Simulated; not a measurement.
# Al2O3 (R-3c), small polaron or free hole

Question: is an added hole in Al2O3 (R-3c) a free carrier or a small polaron? The trial puts it on a pair of O atoms pulled together. The model is a cell of 80 host atoms; several levels of theory are compared, with their cost.

Calculated with an electronic-structure code; plane-wave PAW DFT, PBE+U; relaxation of all atoms of a supercell at fixed charge in a uniform background.

This is a report of a sequence of runs, with most program output left out.

**1. Starting point**

The cell holds 80 atoms: 32 Al and 48 O. Cell: a = 10.363 Å, b = 10.363 Å, c = 10.363 Å, α = 55.3°, β = 55.3°, γ = 55.3°. It derives from Al2O3 (space group R-3c). Nearest the centre at fractional (0.702, 0.125, 0.548): O80 at 1.08 Å, O49 at 1.08 Å, Al53 at 1.53 Å, Al54 at 1.53 Å, O16 at 2.21 Å, Al41 at 2.33 Å, Al62 at 2.33 Å, O45 at 2.38 Å. The cell carries charge +1.

The host's dielectric constants go in as inputs: (3.30, 3.30, 3.26) for the electrons alone, (9.72, 9.72, 11.81) with the ions, from a response run on this crystal (DFPT, PBEsol) at that run's own cell.

The cell's shortest repeat is 9.6 Å.

The centre named in tables marks the trial (a pair of O atoms pulled together), and distances without another origin count from it. The distances above are those of the displaced start.

**2. Relaxation with the hole, PBE+U (8 eV)**

A Hubbard term on the orbitals that would hold the carrier penalises fractional filling; its size is not known beforehand, so several values are tried from the same distorted start. U acts on O p 8.0 eV. A carrier doesn't trap itself from the perfect lattice, where equivalent sites compete, so the atoms around the trial site start displaced and the spin starts there. The total moment is locked to that of one carrier.

qp1_M1_trap.U8relax/input.yaml reads:

```yaml
crystal:
  lattice:
    - [4.80856007, 2.77622345, 8.74991451]
    - [-4.80856007, 2.77622345, 8.74991451]
    - [0.0, -5.5524469, 8.74991451]
  atoms:
    - { symbol: Al, position: [0.323938, 0.323938, 0.323938] }
    - { symbol: Al, position: [0.426062, 0.426062, 0.426062] }
    - { symbol: Al, position: [0.073938, 0.073938, 0.073938] }
    - { symbol: Al, position: [0.176062, 0.176062, 0.176062] }
    - { symbol: O, position: [0.221918, 0.028082, 0.375] }
    - { symbol: O, position: [0.471918, 0.125, 0.278082] }
    - { symbol: O, position: [0.028082, 0.375, 0.221918] }
    - { symbol: O, position: [0.375, 0.221918, 0.028082] }
    - { symbol: O, position: [0.125, 0.278082, 0.471918] }
    - { symbol: O, position: [0.278082, 0.471918, 0.125] }
    - { symbol: Al, position: [0.323938, 0.323938, 0.823938] }
    - { symbol: Al, position: [0.426062, 0.426062, 0.926062] }
    - { symbol: Al, position: [0.073938, 0.073938, 0.573938] }
    - { symbol: Al, position: [0.176062, 0.176062, 0.676062] }
    - { symbol: O, position: [0.221918, 0.028082, 0.875] }
    - { symbol: O, position: [0.471918, 0.125, 0.778082] }
    - { symbol: O, position: [0.028082, 0.375, 0.721918] }
    - { symbol: O, position: [0.375, 0.221918, 0.528082] }
    - { symbol: O, position: [0.125, 0.278082, 0.971918] }
    - { symbol: O, position: [0.278082, 0.471918, 0.625] }
    - { symbol: Al, position: [0.323938, 0.823938, 0.323938] }
    - { symbol: Al, position: [0.426062, 0.926062, 0.426062] }
    - { symbol: Al, position: [0.073938, 0.573938, 0.073938] }
    - { symbol: Al, position: [0.176062, 0.676062, 0.176062] }
    - { symbol: O, position: [0.221918, 0.528082, 0.375] }
    - { symbol: O, position: [0.471918, 0.625, 0.278082] }
    - { symbol: O, position: [0.028082, 0.875, 0.221918] }
    - { symbol: O, position: [0.375, 0.721918, 0.028082] }
    - { symbol: O, position: [0.125, 0.778082, 0.471918] }
    - { symbol: O, position: [0.278082, 0.971918, 0.125] }
    - { symbol: Al, position: [0.323938, 0.823938, 0.823938] }
    - { symbol: Al, position: [0.426062, 0.926062, 0.926062] }
    - { symbol: Al, position: [0.073938, 0.573938, 0.573938] }
    - { symbol: Al, position: [0.176062, 0.676062, 0.676062] }
    - { symbol: O, position: [0.221918, 0.528082, 0.875] }
    - { symbol: O, position: [0.471918, 0.625, 0.778082] }
    - { symbol: O, position: [0.028082, 0.875, 0.721918] }
    - { symbol: O, position: [0.375, 0.721918, 0.528082] }
    - { symbol: O, position: [0.125, 0.778082, 0.971918] }
    - { symbol: O, position: [0.278082, 0.971918, 0.625] }
    - { symbol: Al, position: [0.823938, 0.323938, 0.323938] }
    - { symbol: Al, position: [0.926062, 0.426062, 0.426062] }
    - { symbol: Al, position: [0.573938, 0.073938, 0.073938] }
    - { symbol: Al, position: [0.676062, 0.176062, 0.176062] }
    - { symbol: O, position: [0.721918, 0.028082, 0.375] }
    - { symbol: O, position: [0.971918, 0.125, 0.278082] }
    - { symbol: O, position: [0.528082, 0.375, 0.221918] }
    - { symbol: O, position: [0.875, 0.221918, 0.028082] }
    - { symbol: O, position: [0.636941, 0.254254, 0.483804], spin: 0.5 }
    - { symbol: O, position: [0.778082, 0.471918, 0.125] }
    - { symbol: Al, position: [0.823938, 0.323938, 0.823938] }
    - { symbol: Al, position: [0.926062, 0.426062, 0.926062] }
    - { symbol: Al, position: [0.573938, 0.073938, 0.573938] }
    - { symbol: Al, position: [0.676062, 0.176062, 0.676062] }
    - { symbol: O, position: [0.721918, 0.028082, 0.875] }
    - { symbol: O, position: [0.971918, 0.125, 0.778082] }
    - { symbol: O, position: [0.528082, 0.375, 0.721918] }
    - { symbol: O, position: [0.875, 0.221918, 0.528082] }
    - { symbol: O, position: [0.625, 0.278082, 0.971918] }
    - { symbol: O, position: [0.778082, 0.471918, 0.625] }
    - { symbol: Al, position: [0.823938, 0.823938, 0.323938] }
    - { symbol: Al, position: [0.926062, 0.926062, 0.426062] }
    - { symbol: Al, position: [0.573938, 0.573938, 0.073938] }
    - { symbol: Al, position: [0.676062, 0.676062, 0.176062] }
    - { symbol: O, position: [0.721918, 0.528082, 0.375] }
    - { symbol: O, position: [0.971918, 0.625, 0.278082] }
    - { symbol: O, position: [0.528082, 0.875, 0.221918] }
    - { symbol: O, position: [0.875, 0.721918, 0.028082] }
    - { symbol: O, position: [0.625, 0.778082, 0.471918] }
    - { symbol: O, position: [0.778082, 0.971918, 0.125] }
    - { symbol: Al, position: [0.823938, 0.823938, 0.823938] }
    - { symbol: Al, position: [0.926062, 0.926062, 0.926062] }
    - { symbol: Al, position: [0.573938, 0.573938, 0.573938] }
    - { symbol: Al, position: [0.676062, 0.676062, 0.676062] }
    - { symbol: O, position: [0.721918, 0.528082, 0.875] }
    - { symbol: O, position: [0.971918, 0.625, 0.778082] }
    - { symbol: O, position: [0.528082, 0.875, 0.721918] }
    - { symbol: O, position: [0.875, 0.721918, 0.528082] }
    - { symbol: O, position: [0.625, 0.778082, 0.971918] }
    - { symbol: O, position: [0.766141, 0.995746, 0.613113], spin: 0.5 }
  host:
    repeats: [2, 2, 2]
    atoms:
      - { symbol: Al, position: [0.647875, 0.647875, 0.647875] }
      - { symbol: Al, position: [0.852125, 0.852125, 0.852125] }
      # ... 8 more atoms of the perfect host
total_charge: 1
basis:
  ecutwfc: 420
  xc_grid: 2
hamiltonian:
  xc: pbe
  hubbard: { sites: [{ species: O, l: p, u_eff: 8.0 }] }
kpoints:
  mp_grid: { grid: [1, 1, 1] }
magnetization:
  spin_polarized: true
  initial_magnetization: 1
  spin_locking: { lock_magnetization: hard }
scf:
  occupations: { method: fixed }
  max_iter: 60
output:
  forces: true
  charged_corrections:
    epsilon: [3.3, 3.3, 3.26]
    static_epsilon: [9.72, 9.72, 11.81]
    defect_position: [0.701541, 0.125, 0.548459]
relax:
  f_tol: 0.02
  max_steps: 60
  random_displacement: { amplitude: 0.02, seed: 305 }
checkpoint:
  write: "../qp1_M1_trap.U8relax.run"
  compress: false
  write_wavefunctions: true
  write_every: 100000
```

On the command line:

```sh
dft run input.yaml --threads 8 --pin off --max-ram 17899MiB --backend cpu --events-out ev --progress --plain --runs-dir out
```

The job ended after 1.7 min (8 threads of Arm Neoverse V2, shared host; peak memory 1.5 GiB; 13 min of CPU time).

The steps of the relaxation:

```csv
step,energy less that of the first step (eV),largest force component (eV/Å)
1,0.0000,2.8743
2,-1.1019,2.5518
3,-1.8267,1.2017
4,-2.2031,0.8730
5,-2.4044,0.7225
6,-2.4643,0.1158
7,-2.4714,0.0886
8,-2.3238,0.7841
9,-2.4754,0.0454
10,-2.4762,0.0362
11,-2.4667,0.1800
12,-2.4767,0.0162
```

Relaxation steps 8, 11 were tried and not accepted.

The atoms that moved most (Å, from the sites as typed, ahead of the random displacement):

```csv
atom,dx,dy,dz,length
O80,0.374,-0.100,-0.011,0.387
Al62,0.099,0.113,-0.093,0.177
Al71,0.095,-0.110,0.093,0.172
O49,-0.150,0.068,-0.027,0.167
Al54,-0.119,-0.047,0.093,0.158
Al53,-0.111,0.046,-0.085,0.148
O58,0.017,-0.073,-0.070,0.103
O77,0.016,0.070,0.067,0.098
```

The moves above count from the input, in which the atoms at the trial site were already displaced.

The atoms nearest to the centre after the run:

```csv
atom,distance (Å)
O49,1.241
O80,1.454
Al53,1.618
Al54,1.662
O16,2.173
O58,2.291
Al41,2.294
O45,2.376
```

Largest moments: 0.79 μB on O80, 0.01 μB on O58 and 0.01 μB on O77. The sizes of the moments in the atoms' spheres add to about 0.9 μB, shared by 1.2 atoms in effect, 100 % of it within 3.2 Å of the largest: the carrier is localised at or next to the trial site.

**3. The states that it is compared with**

Its energy has a meaning only beside the cell without the carrier and the carrier left in the undistorted cell, under the same functional.

Times on 8 threads of Arm Neoverse V2, shared host:

```csv
charge,start,kind,largest moment on one atom (μB),time
0,ideal sites,relaxation,-,13 s
+1,the relaxed neutral cell,single point,0.02,8.9 s
```

Distances from O80, which holds the largest moment, without and with the hole:

```csv
atom,without (Å),with (Å),change (Å)
Al71,1.87,1.96,0.09
Al62,1.87,1.95,0.08
Al53,2.00,2.28,0.28
Al54,2.00,2.30,0.30
```

Among the unlike neighbours of O80, the distance changes most, or as much as any, to Al54, from 2.00 to 2.30 Å.

**4. States in the gap, PBE+U (8 eV)**

A single point on the relaxed atoms asks for the levels and how far each is spread.

qp1_M1_trap.U8/input.yaml reads:

```yaml
crystal:
  checkpoint: "../qp1_M1_trap.U8relax.run"
  host: checkpoint
total_charge: 1
basis:
  ecutwfc: 420
  xc_grid: 2
hamiltonian:
  xc: pbe
  hubbard: { sites: [{ species: O, l: p, u_eff: 8.0 }] }
kpoints:
  mp_grid: { grid: [1, 1, 1] }
magnetization:
  spin_polarized: true
  initial_magnetization: 1
  spin_locking: { lock_magnetization: hard }
scf:
  occupations: { method: fixed }
  max_iter: 60
output:
  forces: true
  charged_corrections:
    epsilon: [3.3, 3.3, 3.26]
    static_epsilon: [9.72, 9.72, 11.81]
    defect_position: [0.701541, 0.125, 0.548459]
  eigenvalues: true
  eigenstates: { localisation: true }
  populations: true
  efg: {}
  write_density: true
  write_potential: true
  volumetric_format: npy
checkpoint:
  read: "../qp1_M1_trap.U8relax.run"
  write: "../qp1_M1_trap.U8.run"
  compress: false
  write_wavefunctions: true
  write_every: 100000
```

Wall time 8.3 s (8 threads); peak memory 1.4 GiB; 57 s of CPU time.

States next to the filling edge at the first k-point, on the run's own zero (eigenstates.tsv). The participation number counts the atoms that a state is spread over, of 80; bands count from 0.

```csv
spin,band,energy (eV),occupation,participation,largest share on,share
down,185,4.871,1.00,28.2,O76,0.06
down,186,4.872,1.00,24.9,O5,0.08
down,187,4.889,1.00,32.0,O67,0.06
down,188,5.090,1.00,50.4,O9,0.03
down,189,5.112,1.00,49.3,O50,0.03
down,190,5.191,1.00,49.5,O5,0.03
down,191,9.771,0.00,1.6,O80,0.79
down,192,13.548,0.00,79.1,Al54,0.02
down,193,15.686,0.00,55.6,O80,0.04
down,194,15.762,0.00,62.5,Al54,0.02
down,195,16.137,0.00,31.9,Al54,0.09
up,186,4.867,1.00,28.6,O38,0.07
up,187,4.869,1.00,24.8,O79,0.09
up,188,4.881,1.00,32.7,O30,0.06
up,189,5.088,1.00,49.7,O9,0.03
up,190,5.102,1.00,48.5,O50,0.03
up,191,5.191,1.00,49.8,O30,0.03
up,192,13.528,0.00,78.6,O80,0.02
up,193,15.628,0.00,47.3,O80,0.07
up,194,15.691,0.00,58.3,Al53,0.04
up,195,16.075,0.00,38.0,Al54,0.08
up,196,16.301,0.00,47.0,Al53,0.05
```

Under PBE+U (8 eV) at the zone centre alone, the highest filled state is spin up, spread over 50 of 80 atoms, and the lowest empty one, 4.58 eV above it, is spin down, spread over 2 of 80 atoms.

Löwdin populations of the atoms near the centre, and their excess over far atoms of the same element, which can also hold differences between inequivalent host sites (the log counts sites from 0):

```csv
atom,distance from the centre (Å),electrons,excess
O49,1.24,6.885,-0.002
O80,1.45,6.374,-0.513
Al53,1.62,1.542,-0.016
Al54,1.66,1.540,-0.018
O16,2.17,6.885,-0.002
O58,2.29,6.886,-0.001
Al41,2.29,1.563,0.004
O45,2.38,6.885,-0.002
```

The largest moments in the atoms' spheres: O80 0.79, O58 0.01, O77 0.01, O78 0.01, O37 0.01, O46 0.00 μB.

Contact couplings A = (2/3) μ0 ge μB gN μN ρs / (2S h), for each element's most abundant magnetic isotope:

```csv
atom,isotope,distance from the centre (Å),contact spin density (e/Å³),A (MHz)
O80,17O,1.45,0.451,-40.6
Al62,27Al,2.49,-0.0766,-13.2
Al71,27Al,3.16,-0.0758,-13.1
Al54,27Al,1.66,-0.0474,-8.2
Al53,27Al,1.62,-0.0447,-7.7
O77,17O,2.99,0.0491,-4.4
O58,17O,2.29,0.0478,-4.3
O78,17O,3.57,0.0289,-2.6
O37,17O,3.61,0.0239,-2.1
O16,17O,2.17,-0.0104,0.9
```

Spin density in the ac plane at fractional y = 0.125, through the centre, with atoms of Al and O within 0.45 Å of it.

Ten even steps from '_' (-1.77 × 1e-3 e/Å³) to '@' (6.27 × 1e-3 e/Å³), each cell a mean:
```
::::::::::::::::::::::::::::::::::::::::::::::::::::::::::
::::::::::::::::::::::::::::::::::::::::::::::::::::::::::
::::::::::::::::::::::::::::::::::::::::::::::::::::::::::
::::::::::::::::::::::..::::::::::::::::::::::::::::::::::
::::::::::::::::::::::..........::::::::::::::::::::::::::
::::::::::::::::::::::::....____::::::::::::::::::::::::::
::::::::::::::::::::::::::::::..::::::........::::::::::::
::::::::::::::::::::::::::::::::::::....::..__....::::::::
::::::::::::::::::::::::::::::::::......--==..__..--::::::
::::::::::::::::::::::::::::::::::::..__::****....++++::::
::::::::::::::::::::::::::::::::::::::....==%%**..==##==::
::::::::::::::::::::::::::::::::::::::....::==**--..----::
::::::::::::::::::::::::::::::::::::::::....::----....::::
::::::::::::::::::::::::::::::::::::::::::::::::........::
::::::::::::::::::::::::::::::::::::::::::::::::....::::::
::::::::::::::::::::::::::::::::::::::::::::::::::::==**==
::::::::::::::::::::::::::::::::::::::::::::::::::::==@@@@
++::::::::::::::::::::::::::::::::::::::::::::::::::::--##
**==::::::::::::::::::::::::::::::::::::::::::::::::::::==
::--::::::::::::::::::::::::::::::::::::::::::::::::::::::
::::::::::::::::::::::::::::::::::::::::::::::::::::::::::
::::::::::::::::::::::::::::::::::::::::::::::::::::::::::
::::::::::::::::::::::::::::::::::::::::::::::::::::::::::
::::::::::::::::::::::::::::::::::::::::::::::::::::::::::
```
Columns run along a (10.4 Å), rows up along c (10.4 Å). Atoms in or near the plane, at fractional coordinates: Al at (0.08, 0.07), Al at (0.18, 0.18), O at (0.47, 0.28), Al at (0.07, 0.57), Al at (0.17, 0.68), O at (0.48, 0.78), Al at (0.57, 0.08), Al at (0.68, 0.17), O at (0.97, 0.28), Al at (0.56, 0.57), O at (0.97, 0.78).

Electrostatic potential energy in the ac plane at fractional y = 0.125, through the centre, with atoms of Al and O within 0.45 Å of it. With pseudopotentials it is smooth inside the atoms' cores, unlike the true potential.

Ten even steps from '0' (-25 eV) to '9' (13 eV), each cell a mean:
```
87556899999999986567999999999
99888899999999999888999999999
99999999999999999998999999999
99998889999844799888899999535
38877789999810058767799999300
04754568999950016644579999710
15754545899996216744447999983
78874554689988778864445899988
55777544689986556886545799975
44568776789885454578877888875
45547898899886466458999998776
64446899999998645447999999998
87556899999999975457999999999
99888999999999998878999999999
99999999999999999998999999999
99998899999734799988899999535
38877789999700168877899999300
04754468999940017644579999710
14754545899996227745547999983
78875554689998778864545799988
56787544589986556776544789986
44568876789886444578766799885
45546898899887555458998999886
64445899999999754447999999998
```
Columns run along a (10.4 Å; values clipped at the 3rd and 97th percentile), rows up along c (10.4 Å). Atoms in or near the plane, at fractional coordinates: Al at (0.08, 0.07), Al at (0.18, 0.18), O at (0.47, 0.28), Al at (0.07, 0.57), Al at (0.17, 0.68), O at (0.48, 0.78), Al at (0.57, 0.08), Al at (0.68, 0.17), O at (0.97, 0.28), Al at (0.56, 0.57), O at (0.97, 0.78).

Valence density in the ac plane at fractional y = 0.125, through the centre, with atoms of Al and O within 0.45 Å of it. It is the smooth field of the valence electrons, not physical close to the nuclei.

Ten steps, logarithmic in the rise over the least value, from '_' (0.1 e/Å³) to '@' (6.7 e/Å³), each cell a mean:
```
::......::::....______....::::......::::....________..::::
__....----::..________......____..::----::..______......__
..__..--====--..____::--==--..__..::======::____..--====::
==::..--==++++--..__--++####++--..::==++++==::__::==**##**
##++::::--++++==::__::++%%@@@@**==::--==++==--....==##@@@@
@@##==::::--==--::____--##@@@@%%**--..::------..__::++%%@@
%%**==::____..::..____..--**%%%%**==::__..::::..____::++##
++++==::..____............--==++==--::______..::::....::==
::::::::::::....::::----::::::::::::..........--====--::::
..__..::::::::::::--======--..__..::::........::==++++==--
::____..::::::::..::--==++==--____..::::::......--++**++==
--..__..::::::....__..--====--..____::::::..____..--======
::....::::....________....::::......::::....________..::::
____::----::..______........____..::----::..______......__
..__..--====--..__..::====--..__..::======::____..--====::
==::..--==++==--....--++####++--..::--++++==::__::==**##**
##==::::--++++==::__::**%%@@@@**--::::==++==--....==##@@@@
@@##==::..------::__..==##@@@@%%++--..::------..__::++%%@@
%%##==::____..::..____..==**%%##++--..__..::::..____::++##
++++==::..______..........--==++==--::..____..........::==
::::::::::::....::------::::::::::::::::......::------::::
..__..::::::::::::--==++==--::__....::::::::::::--==++==--
::____..::::::::..::--++++++--..__..::::::::....::==++++==
--..__..::::::....__..--====--::____..::::....__..::--====
```
Columns run along a (10.4 Å), rows up along c (10.4 Å). Atoms in or near the plane, at fractional coordinates: Al at (0.08, 0.07), Al at (0.18, 0.18), O at (0.47, 0.28), Al at (0.07, 0.57), Al at (0.17, 0.68), O at (0.48, 0.78), Al at (0.57, 0.08), Al at (0.68, 0.17), O at (0.97, 0.28), Al at (0.56, 0.57), O at (0.97, 0.78).

Uncorrected and at zero smearing, the relaxed cell lies 1.51 eV below the carrier in the undistorted cell.

[end of part 1 of 2]

[Logs are printed without paths, hosts, clocks, repeated set-up lines and the standing remarks that a program may print on its own settings, such as how far it seeks lower states.]

[Hosts, paths, dates, database ids (printed as entryN), source tags and the programs' standing remarks are cut or masked in the printed files.]

[For some hosts the program warned that the k-mesh of the response run may be too coarse for force constants and the static dielectric constant; such warnings are not shown here.]
